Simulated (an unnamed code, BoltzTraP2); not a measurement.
## SrCl2: band edges, effective masses and transport

Wanted: the gap, valleys, effective masses and constant-relaxation-time transport of SrCl2.

Main program and level: unnamed code; DFT LDA, scalar-relativistic, plane waves, PAW.

**1. Set-up**

It takes space group Fm-3m (No. 225, cubic). Conventional cell: a = 6.977 Å, b = 6.977 Å, c = 6.977 Å, α = 90.00°, β = 90.00°, γ = 90.00°. Nearest to Sr lie 8 Cl at 3.02 Å. Cl has 4 Sr at 3.02 Å nearest. Farther neighbours and most contacts between anions are not listed.

**2. A first look on a coarse mesh**

A coarse mesh with broad smearing shows cheaply whether there is a gap and how far the cell is from rest. The later settings follow from it.

The input, input.yaml:

```yaml
crystal:
  lattice:
    - [0.0, 3.48835, 3.48835]
    - [3.48835, 0.0, 3.48835]
    - [3.48835, 3.48835, 0.0]
  atoms:
    - { symbol: Sr, position: [0.0, 0.0, 0.0] }
    - { symbol: Cl, position: [0.25, 0.25, 0.25] }
    - { symbol: Cl, position: [0.75, 0.75, 0.75] }
kpoints:
  mp_grid: { grid: [4, 4, 4] }
hamiltonian:
  xc: lda
scf:
  occupations: { method: gaussian, width: 0.1 }
output:
  forces: true
  stress: true
  eigenvalues: true
```

Command:

```bash
dft run input.yaml --threads 2 --pin off --max-ram 5120MiB --backend cpu --events-out ev --progress --plain --runs-dir out
```

Numbers of over 12 decimals in the logs are rounded to 6 here.

What it wrote:

```text
Engine: dft, aarch64-unknown-linux-gnu
Pseudopotentials: kind: paw
Pseudopotential: Sr, paw, valence charge 10, recommended cutoff 420 eV (normal), Sr.paw
Pseudopotential: Cl, paw, valence charge 7, recommended cutoff 420 eV (normal), Cl.paw
Functional definition: SPW92
  exchange = slater_x
  correlation = pw_c
Crystal: 3 atoms, lattice volume = 84.897 Å³
Basis set: ecut = 420 eV, 1639 PW (Γ)
Bands: 16, of which v1, the nominal top of the filled ones, is band 12 counted from 1 (11 counted from 0)
Symmetry: 48 space group operations
Space group: Fm-3m (ITA 225), of the structure as read, at distance tolerance 4.4e-5 Å
k-points: 8 of 64
Non-local potential: Sr, projectors of the file, l = 0: 3, l = 1: 2, l = 2: 2
Non-local potential: Cl, projectors of the file, l = 0: 2, l = 1: 2, l = 2: 2
PAW form: soft (Blöchl's): semilocal exchange-correlation on the pseudo side does not see the compensation charge
PAW frozen core: Sr, regenerated for the run's functional, and the local potential with it (the file was generated under x = pbe(κ = 0.804, μ = 0.219515), c = pbe(β = 0.066725))
PAW frozen core: Cl, regenerated for the run's functional, and the local potential with it (the file was generated under x = pbe(κ = 0.804, μ = 0.219515), c = pbe(β = 0.066725))
PAW one-centre angular grid: Sr, 110 points (default); XC on 64 Gauss nodes
PAW one-centre angular grid: Cl, 110 points (default); XC on 64 Gauss nodes
Initial density: superposition of atomic densities (neutral atoms: chi_scale 0, normalization atom), corrected by the library's trained network
Initial wavefunctions: pseudopotential atomic-orbital guess
Functional: x = slater, c = lda
SCF iter   1: F=—  HF=-5540.045165 eV  |F-HF|=—  |Δ(HF+E_count)|=         —  Δρ=6.36e-3  dr2=3.66e-2  ethr=1.77e-3  ⟨swp⟩=9.0  Hψ=907  notcnv=0
preconditioner: auto → none  [insulator: Δε(μ)=4.772 eV  Ē_g=13.724 eV  σ=0.100 eV  W_gap=1.00  n_scr=14 (ndim 8)  ℏωp=18.9 eV  f_vac=0.093  D(μ)=0.00/eV (n_scr^D=0)  ε∞_Penn≈2.9]
SCF iter   2: F=—  HF=-5540.035338 eV  |F-HF|=—  |Δ(HF+E_count)|=   9.83e-3  Δρ=2.83e-3  dr2=3.12e-3  ethr=1.53e-4  ⟨swp⟩=2.0  Hψ=239  notcnv=0
SCF iter   3: F=—  HF=-5540.034615 eV  |F-HF|=—  |Δ(HF+E_count)|=   7.23e-4  Δρ=1.17e-3  dr2=5.93e-4  ethr=1.30e-5  ⟨swp⟩=2.5  Hψ=194  notcnv=0
SCF iter   4: F=—  HF=-5540.034476 eV  |F-HF|=—  |Δ(HF+E_count)|=   1.39e-4  Δρ=4.30e-5  dr2=5.77e-7  ethr=2.47e-6  ⟨swp⟩=1.2  Hψ=144  notcnv=0
SCF iter   5: F=—  HF=-5540.034492 eV  |F-HF|=—  |Δ(HF+E_count)|=   1.62e-5  Δρ=8.96e-6  dr2=2.61e-8  ethr=2.41e-9  ⟨swp⟩=3.6  Hψ=293  notcnv=0
SCF iter   6: F=-5540.034492 eV  HF=-5540.034492 eV  |F-HF|=1.09e-11  |Δ(HF+E_count)|=  1.33e-10  Δρ=1.62e-6  dr2=4.45e-10  ethr=1.09e-10  ⟨swp⟩=4.1  Hψ=643  notcnv=0
SCF 1 converged in 6 iterations: F = -5540.034492 eV  dr2 = 4.45e-10
  greatest PAW one-centre occupation: 0.986 electrons in one spin orbital (limit 2), on the Sr atom at site 0 (counted from 0), in its partial waves of l = 0
SCF converged after 6 iterations
Free energy (F): -5540.034492 eV
Harris-Foulkes:  -5540.034492 eV  (|F-HF|=1.09e-11)
Internal energy: -5540.034492 eV  (E = F + TS)
E sigma→0 (E₀):  -5540.034492 eV
Fermi energy:    5.295735 eV
--- Per-component energies (eV) ---
  E_band       = -152.612291
  E_kinetic    = 567.021973
  E_local      = -1186.906701  (includes V_loc(G=0)·N_el)
  E_nonlocal   = 266.274144
  E_hartree    = 322.999012
  E_xc         = -383.707778
  E_vxc        = -405.120704  (∫ρ·V_xc dr)
  E_paw        = -3847.622822  (= ΣΔE_a)
  E_vpaw       = -39.879278  (= ΣTr[D̂ρ^β])
  E_aug_tail   = 0.000198  (compensation charges beyond the density's cutoff)
  E_ewald      = -1278.767635
  E_core_change = 0.675119  (= ΣΔE_core)
  E_smearing   = -0.000000  (= −TS)
  E_closure    = 0.000000  (closes the sum)
  Σ components = -5540.034492   (vs F -5540.034492, Δ=0.00e0)
--- Forces (eV/Å), atoms counted from 1 ---
  atom   1  Sr    -0.00000000     0.00000000    -0.00000000
  atom   2  Cl    -0.00000000     0.00000000     0.00000000
  atom   3  Cl     0.00000000    -0.00000000    -0.00000000
  max |Σ_I F_I| component: 5.78e-19 eV/Å
--- Stress (GPa, compression-positive) ---
       -2.846673      -0.000000       0.000000
       -0.000000      -2.846673      -0.000000
        0.000000       0.000000      -2.846673
  P = ⅓ Tr σ = -2.8467 GPa (-28.467 kbar)
--- Band table (eV; the first three rows and the last of 8) ---
  k-point 0: bands = [... 8 lower, 0.6715, 2.5094, 2.5094, 2.5094, 7.7346, 8.6868, 8.6868, 11.4883]
  k-point 1: bands = [... 8 lower, 1.0451, 1.8842, 2.1926, 2.1926, 8.8919, 9.0826, 9.0826, 10.3421]
  k-point 2: bands = [... 8 lower, 1.2922, 1.4839, 1.7803, 1.7803, 9.3185, 9.3185, 10.1773, 10.2761]
  k-point 7: bands = [... 8 lower, 1.6085, 1.6085, 2.5312, 2.7501, 8.7674, 9.5894, 9.8534, 9.8534]
```

The job ended after 0.92 s (2 threads of Arm Neoverse N1, shared host; peak memory 0.28 GiB).

Reading the cycles: dr2 is the Hartree energy of the density residual (eV), the measure of convergence; HF is the Harris–Foulkes estimate of the energy, which meets the free energy F at convergence.

A gap read on the k-mesh alone can miss the band edges.

Numbers from this step:

| Item | Value |
| --- | --- |
| free energy | -5540.0345 eV |
| pressure | -2.847 GPa |
| energy per atom | -1846.6782 eV |
| volume per atom | 28.30 Å³ |
| VBM k | 0, -0.5, -0.5 |
| CBM k | 0, 0, 0 |
| gap on the ground-state mesh | 4.880 eV |
| direct gap on the ground-state mesh | 5.156 eV |

The cell starts stretched (-2.8 GPa), and the mesh shows a gap of 4.88 eV.

**3. Relaxation**

Band edges move by tens of meV for each per cent of volume, so cell and ions are relaxed before anything is read from the bands.

input.yaml, the sections that differ from step 2:

```yaml
kpoints:
  mp_grid: { grid: [6, 6, 6] }
scf:
  occupations: { method: gaussian, width: 0.02 }
output:
  forces: true
  stress: true
  eigenvalues: true
  write_density: true
  write_potential: true
  elf: true
  volumetric_format: npy
relax:
  adjacent_minimum: "off"
  f_tol: 0.005
  max_steps: 80
  cell: { stress_tol: 0.05 }
# crystal, hamiltonian: as in step 2
```

What it wrote:

```text
[...]
Crystal: 3 atoms, lattice volume = 84.897 Å³
Basis set: ecut = 420 eV, 1639 PW (Γ)
Bands: 16, of which v1, the nominal top of the filled ones, is band 12 counted from 1 (11 counted from 0)
Symmetry: 48 space group operations
[...]
k-points: 16 of 216
[...]
SCF iter   1: F=—  HF=-5540.044012 eV  |F-HF|=—  |Δ(HF+E_count)|=         —  Δρ=6.34e-3  dr2=3.62e-2  ethr=1.77e-3  ⟨swp⟩=9.8  Hψ=1883  notcnv=0
[...]
SCF iter   6: F=-5540.034587 eV  HF=-5540.034587 eV  |F-HF|=6.80e-10  |Δ(HF+E_count)|=   3.37e-9  Δρ=2.08e-6  dr2=1.34e-9  ethr=9.56e-11  ⟨swp⟩=7.2  Hψ=1779  notcnv=0
SCF 1 converged in 6 iterations: F = -5540.034587 eV  dr2 = 1.34e-9
[...]
relax step   1: F+E_penalty+E_count = -5540.03458650 eV  Δ(F+E_penalty+E_count) = +0.000e0 eV  max|allowed force component| = 5.782e-19 eV/Å  Δτ_max = 0.0000 Å  P = -2.847 GPa  Ω = 84.897 Å³  (6 SCF iters, dr2 threshold 1.00e-7 eV, accepted)
Crystal: 3 atoms, lattice volume = 78.568 Å³
Basis set: ecut = 420 eV, 1471 PW (Γ)
[...]
iter 1 solved again at ethr=7.08e-5 eV; its pass at ethr=3.10e-3 eV (dr2=1.70e-2 eV) is discarded
[...]
SCF iter   5: F=-5540.094649 eV  HF=-5540.094648 eV  |F-HF|=8.90e-8  |Δ(HF+E_count)|=   6.51e-7  Δρ=2.24e-5  dr2=1.92e-7  ethr=1.25e-9  ⟨swp⟩=10.3  Hψ=2372  notcnv=0
SCF 2 converged in 5 iterations: F = -5540.094649 eV  dr2 = 1.92e-7
relax step   2: F+E_penalty+E_count = -5540.09464857 eV  Δ(F+E_penalty+E_count) = -6.006e-2 eV  max|allowed force component| = 1.899e-17 eV/Å  Δτ_max = 0.0000 Å  P = +0.026 GPa  Ω = 78.568 Å³  energy of the carried Pulay correction = +1.194e-4 eV  (5 SCF iters, dr2 threshold 3.00e-7 eV, accepted)
[...]
SCF iter   5: F=-5540.094530 eV  HF=-5540.094530 eV  |F-HF|=0.00e0  |Δ(HF+E_count)|=  1.46e-11  Δρ=1.54e-7  dr2=1.13e-11  ethr=1.00e-12  ⟨swp⟩=7.4  Hψ=1393  notcnv=0
SCF 3 converged in 5 iterations: F = -5540.094530 eV  dr2 = 1.13e-11
relax step   3: F+E_penalty+E_count = -5540.09453002 eV  Δ(F+E_penalty+E_count) = +1.186e-4 eV  max|allowed force component| = 1.956e-17 eV/Å  Δτ_max = 0.0000 Å  P = +0.026 GPa  Ω = 78.568 Å³  stress off target by 2.57e-2 GPa  SCF on the basis re-selected at this cell (its energy is not comparable with the rows above)  (5 SCF iters)
basis re-selected at this cell: Δ(F+E_penalty+E_count) = +1.186e-4 eV, ΔP = +0.000 GPa vs the last step (what re-selecting the basis moved, of the pressure what is left beyond the Pulay correction that the steps carried, after the strain that the cell walked since its last selection, with what the two solves' SCF thresholds leave and, on support functions, any second-order correction that the steps lacked; it is no m [...]
SCF converged after 5 iterations
Free energy (F): -5540.094530 eV
[...]
Internal energy: -5540.094530 eV  (E = F + TS)
E sigma→0 (E₀):  -5540.094530 eV
Fermi energy:    6.178876 eV
[...]
--- Stress (GPa, compression-positive) ---
        0.025731       0.000000      -0.000000
       -0.000000       0.025731       0.000000
       -0.000000       0.000000       0.025731
  P = ⅓ Tr σ = 0.0257 GPa (0.257 kbar)
--- Band table (eV; the first three rows and the last of 16) ---
  k-point 0: bands = [... 8 lower, 1.1599, 3.2524, 3.2524, 3.2524, 8.8048, 9.4054, 9.4054, 12.3860]
  k-point 1: bands = [... 8 lower, 1.3896, 2.8852, 3.0738, 3.0738, 9.4437, 9.6631, 9.6631, 11.4822]
  k-point 2: bands = [... 8 lower, 1.8222, 2.2786, 2.6963, 2.6963, 10.0422, 10.0422, 10.2590, 11.6933]
  k-point 15: bands = [... 8 lower, 1.8686, 2.6705, 3.2207, 3.5454, 9.2540, 10.7117, 10.7576, 11.0410]
--- Relaxed structure (2 steps of the walk, 2 accepted, 1 SCFs on fresh bases) ---
  F+E_penalty+E_count = -5540.09453002 eV   max|allowed force component| = 1.956e-17 eV/Å   (the final SCF, on the basis selected at the relaxed cell)
  cell:  # Å, volume = 78.5677 Å³
    - [0, 3.399419, 3.399419]
    - [3.399419, 0, 3.399419]
    - [3.399419, 3.399419, 0]
  atoms:
    - { symbol: Sr, position: [0, 0, 0] }
    - { symbol: Cl, position: [0.250000, 0.250000, 0.250000] }
    - { symbol: Cl, position: [0.750000, 0.750000, 0.750000] }
```

Run time: 4.8 s. Hardware: 2 threads; peak memory 0.32 GiB; 9.1 s of CPU time.

The steps of the relaxation:

| step | energy less that of the first step (eV) | largest force component (eV/Å) | pressure (GPa) | volume (Å³) |
| --- | --- | --- | --- | --- |
| 1 | 0.0000 | 0.0000 | -2.85 | 84.90 |
| 2 | -0.0601 | 0.0000 | 0.03 | 78.57 |
| 3* | -0.0599 | 0.0000 | 0.03 | 78.57 |

Relaxation steps marked * repeat the geometry before them on a plane-wave basis chosen anew for their cell, so energy and pressure can jump there.

The run keeps the 48 symmetry operations that it works with, so distortions that break them were not tested.

| conventional cell, symmetrised | before | after | change |
| --- | --- | --- | --- |
| a (Å) | 6.977 | 6.799 | -2.5 % |
| b (Å) | 6.977 | 6.799 | -2.5 % |
| c (Å) | 6.977 | 6.799 | -2.5 % |
| volume (Å³/atom) | 28.30 | 26.19 | -7.5 % |

The relaxed structure:

```xyz
3
Lattice="0.0000 3.3994 3.3994 3.3994 0.0000 3.3994 3.3994 3.3994 0.0000" Properties=species:S:1:pos:R:3 pbc="T T T"
Sr    0.0000    0.0000    0.0000
Cl    1.6997    1.6997    1.6997
Cl    5.0991    5.0991    5.0991
```

Numbers from this step:

- free energy: -5540.0945 eV
- pressure: 0.02573 GPa
- energy per atom: -1846.6982 eV
- volume per atom: 26.19 Å³
- CBM k: 0, -0.5, -0.5
- gap on the ground-state mesh: 5.100 eV
- direct gap on the ground-state mesh: 5.100 eV

Valence density in the ac plane of a cell with a along [110], b along [-110] and c along [001] of the cube at fractional y = 0.000, with atoms of Sr and Cl within 0.2 Å of it. It is the smooth field of the valence electrons, not physical close to the nuclei.

Ten even steps from '_' (0.0 e/Å³) to '@' (2.6 e/Å³), each cell a mean:
```
%%@@==..____________..==@@%%@@##::______________::##@@
%%++::____........____::++%%##--..____......____..--##
::..____..--====--..____..::::..____::==++==::____..::
________::++++++++::______________..==**++**==..______
________--**::::**--______________..++++__++++..______
________::++++++++::______________..==**++**==..______
________..--====--..________________::==++==::________
__________........____________________......__________
______________________________________________________
______________________________________________________
______________________________________________________
__________..::::..__________________..::--::..________
________..==****==..______________..--++**++--..______
________--**----**::______________..==++::++==..______
________--**----**--______________..++++::++==..______
..______::==****==::______..______..--++**++--..______
==--..__..::----::..__..--====::____..::--::..____::==
@@%%--________________--%%@@@@++..______________..++@@
**@@++..____________..++@@**%%%%::______________::%%%%
```
Columns run along a (9.6 Å), rows up along c (6.8 Å), edges of the conventional cell, whose origin can differ from the input's. Atoms in or near the plane, at fractional coordinates: Sr at (0.00, 0.00), Sr at (0.50, 0.00), Cl at (0.25, 0.25), Cl at (0.75, 0.25), Cl at (0.25, 0.75), Cl at (0.75, 0.75).

Electrostatic potential energy in the ac plane of a cell with a along [110], b along [-110] and c along [001] of the cube at fractional y = 0.000, with atoms of Sr and Cl within 0.2 Å of it. With pseudopotentials it is smooth inside the atoms' cores, unlike the true potential.

Ten even steps from '_' (-86 eV) to '@' (10 eV), each cell a mean:
```
__..**%%@@@@@@@@@@@@%%**..____--%%@@@@@@@@@@@@@@%%--__
::++%%@@@@@@@@@@@@@@@@%%++::--##%%@@@@@@@@@@@@@@%%##--
##%%@@@@@@%%####%%@@@@@@%%##%%%%@@@@@@##**##@@@@@@%%%%
@@@@@@@@%%**====**%%@@@@@@@@@@@@@@@@##++==++##@@@@@@@@
@@@@@@@@%%++----++%%@@@@@@@@@@@@@@@@**==--==**@@@@@@@@
@@@@@@@@%%**====**%%@@@@@@@@@@@@@@@@##====++##@@@@@@@@
@@@@@@@@@@%%####%%@@@@@@@@@@@@@@@@@@@@##**##@@@@@@@@@@
@@@@@@@@@@@@@@@@@@@@@@@@@@@@@@@@@@@@@@@@@@@@@@@@@@@@@@
@@@@@@@@@@@@@@@@@@@@@@@@@@@@@@@@@@@@@@@@@@@@@@@@@@@@@@
@@@@@@@@@@@@@@@@@@@@@@@@@@@@@@@@@@@@@@@@@@@@@@@@@@@@@@
@@@@@@@@@@@@@@@@@@@@@@@@@@@@@@@@@@@@@@@@@@@@@@@@@@@@@@
@@@@@@@@@@@@%%%%@@@@@@@@@@@@@@@@@@@@@@%%%%%%@@@@@@@@@@
@@@@@@@@@@##++++##@@@@@@@@@@@@@@@@@@%%**++**%%@@@@@@@@
@@@@@@@@%%++----++%%@@@@@@@@@@@@@@@@##==--==##@@@@@@@@
@@@@@@@@%%++----++%%@@@@@@@@@@@@@@@@##==--==##@@@@@@@@
%%@@@@@@@@##++++##@@@@@@@@%%%%@@@@@@%%**++**%%@@@@@@%%
**##%%@@@@@@%%%%@@@@@@%%##****%%@@@@@@%%%%%%@@@@@@%%**
__--##@@@@@@@@@@@@@@@@##--__..++%%@@@@@@@@@@@@@@%%++..
____**%%@@@@@@@@@@@@%%++______::%%@@@@@@@@@@@@@@##::__
```
Columns run along a (9.6 Å; values clipped at the 3rd and 97th percentile), rows up along c (6.8 Å), edges of the conventional cell, whose origin can differ from the input's. Atoms in or near the plane, at fractional coordinates: Sr at (0.00, 0.00), Sr at (0.50, 0.00), Cl at (0.25, 0.25), Cl at (0.75, 0.25), Cl at (0.25, 0.75), Cl at (0.75, 0.75).

ELF in the ac plane of a cell with a along [110], b along [-110] and c along [001] of the cube at fractional y = 0.000, with atoms of Sr and Cl within 0.2 Å of it. It is the smooth field of the valence electrons, not physical close to the nuclei.

Values, 10 rows by 16 columns, each cell a mean:
```
0.67 0.64 0.18 0.44 0.48 0.25 0.47 0.72 0.67 0.64 0.18 0.44 0.48 0.25 0.47 0.72
0.45 0.19 0.63 0.84 0.81 0.75 0.25 0.38 0.45 0.19 0.63 0.84 0.81 0.75 0.25 0.38
0.02 0.26 0.80 0.68 0.57 0.84 0.43 0.04 0.02 0.26 0.80 0.68 0.57 0.84 0.43 0.04
0.01 0.19 0.65 0.82 0.83 0.74 0.32 0.02 0.01 0.19 0.65 0.82 0.83 0.74 0.32 0.02
0.00 0.03 0.15 0.28 0.30 0.19 0.05 0.01 0.00 0.03 0.15 0.28 0.30 0.19 0.05 0.01
0.00 0.06 0.27 0.45 0.48 0.34 0.11 0.01 0.00 0.06 0.27 0.45 0.48 0.34 0.11 0.01
0.01 0.23 0.72 0.83 0.80 0.78 0.38 0.03 0.01 0.23 0.72 0.83 0.80 0.78 0.38 0.03
0.04 0.23 0.79 0.69 0.58 0.84 0.40 0.04 0.04 0.23 0.79 0.69 0.58 0.84 0.40 0.04
0.64 0.30 0.51 0.82 0.84 0.66 0.22 0.57 0.64 0.30 0.51 0.82 0.84 0.66 0.22 0.57
0.51 0.70 0.15 0.27 0.29 0.13 0.54 0.66 0.51 0.70 0.15 0.27 0.29 0.13 0.54 0.66
```
Columns run along a (9.6 Å), rows up along c (6.8 Å), edges of the conventional cell, whose origin can differ from the input's. Atoms in or near the plane, at fractional coordinates: Sr at (0.00, 0.00), Sr at (0.50, 0.00), Cl at (0.25, 0.25), Cl at (0.75, 0.25), Cl at (0.25, 0.75), Cl at (0.75, 0.75).

**4. Tight relaxation**

The runs that follow take small differences, which need a base closer to rest than an ordinary relaxation gives.

The input, input.yaml:

```yaml
crystal:
  lattice:
    - [0.0, 3.3994186939, 3.3994186939]
    - [3.3994186939, 0.0, 3.3994186939]
    - [3.3994186939, 3.3994186939, 0.0]
  atoms:
    - { symbol: Sr, position: [0.0, 0.0, 0.0] }
    - { symbol: Cl, position: [0.25, 0.25, 0.25] }
    - { symbol: Cl, position: [0.75, 0.75, 0.75] }
kpoints:
  mp_grid: { grid: [6, 6, 6] }
hamiltonian:
  xc: lda
scf:
  occupations: { method: fixed }
output:
  forces: true
  stress: true
  eigenvalues: true
relax:
  adjacent_minimum: "off"
  f_tol: 0.001
  max_steps: 60
  cell: { stress_tol: 0.01 }
```

What it wrote:

```text
[...]
Crystal: 3 atoms, lattice volume = 78.568 Å³
Basis set: ecut = 420 eV, 1471 PW (Γ)
Bands: 16, of which v1, the nominal top of the filled ones, is band 12 counted from 1 (11 counted from 0)
Symmetry: 48 space group operations
[...]
k-points: 16 of 216
[...]
k-point 15: bands = [... 8 lower, 1.8631, 2.6644, 3.2143, 3.5385, 9.2473, 10.7031, 10.7496, 11.0323]
--- Relaxed structure (2 steps of the walk, 2 accepted, 1 SCFs on fresh bases) ---
[...]
cell:  # Å, volume = 78.6200 Å³
    - [0, 3.400173, 3.400173]
    - [3.400173, 0, 3.400173]
    - [3.400173, 3.400173, 0]
  atoms:
    - { symbol: Sr, position: [0, 0, 0] }
    - { symbol: Cl, position: [0.250000, 0.250000, 0.250000] }
    - { symbol: Cl, position: [0.75, 0.75, 0.75] }
[key lines of the parts left out:]
SCF converged after 4 iterations
Free energy (F): -5540.094533 eV
Fermi energy:    3.621742 eV
P = ⅓ Tr σ = -0.0037 GPa (-0.037 kbar)
```

Wall time 4.1 s (2 threads); peak memory 0.3 GiB; 7.7 s of CPU time.

Little changed from the start: no atom moved by 0.005 Å and no cell edge by 0.1 %.

This step gave:

```
pressure                            : -0.003666 GPa
volume per atom                     : 26.21 Å³
gap on the ground-state mesh        : 5.101 eV
direct gap on the ground-state mesh : 5.101 eV
```

(Continued in part 2 of 3.)

[Launcher and loader lines and one remark on files are left out of these logs.]

[Logs are printed without paths, hosts, clocks, repeated set-up lines and the standing remarks that a program may print on its own settings, such as how far it seeks lower states.]

[Hosts, paths, dates, database ids (printed as entryN), source tags and the programs' standing remarks are cut or masked in the printed files.]
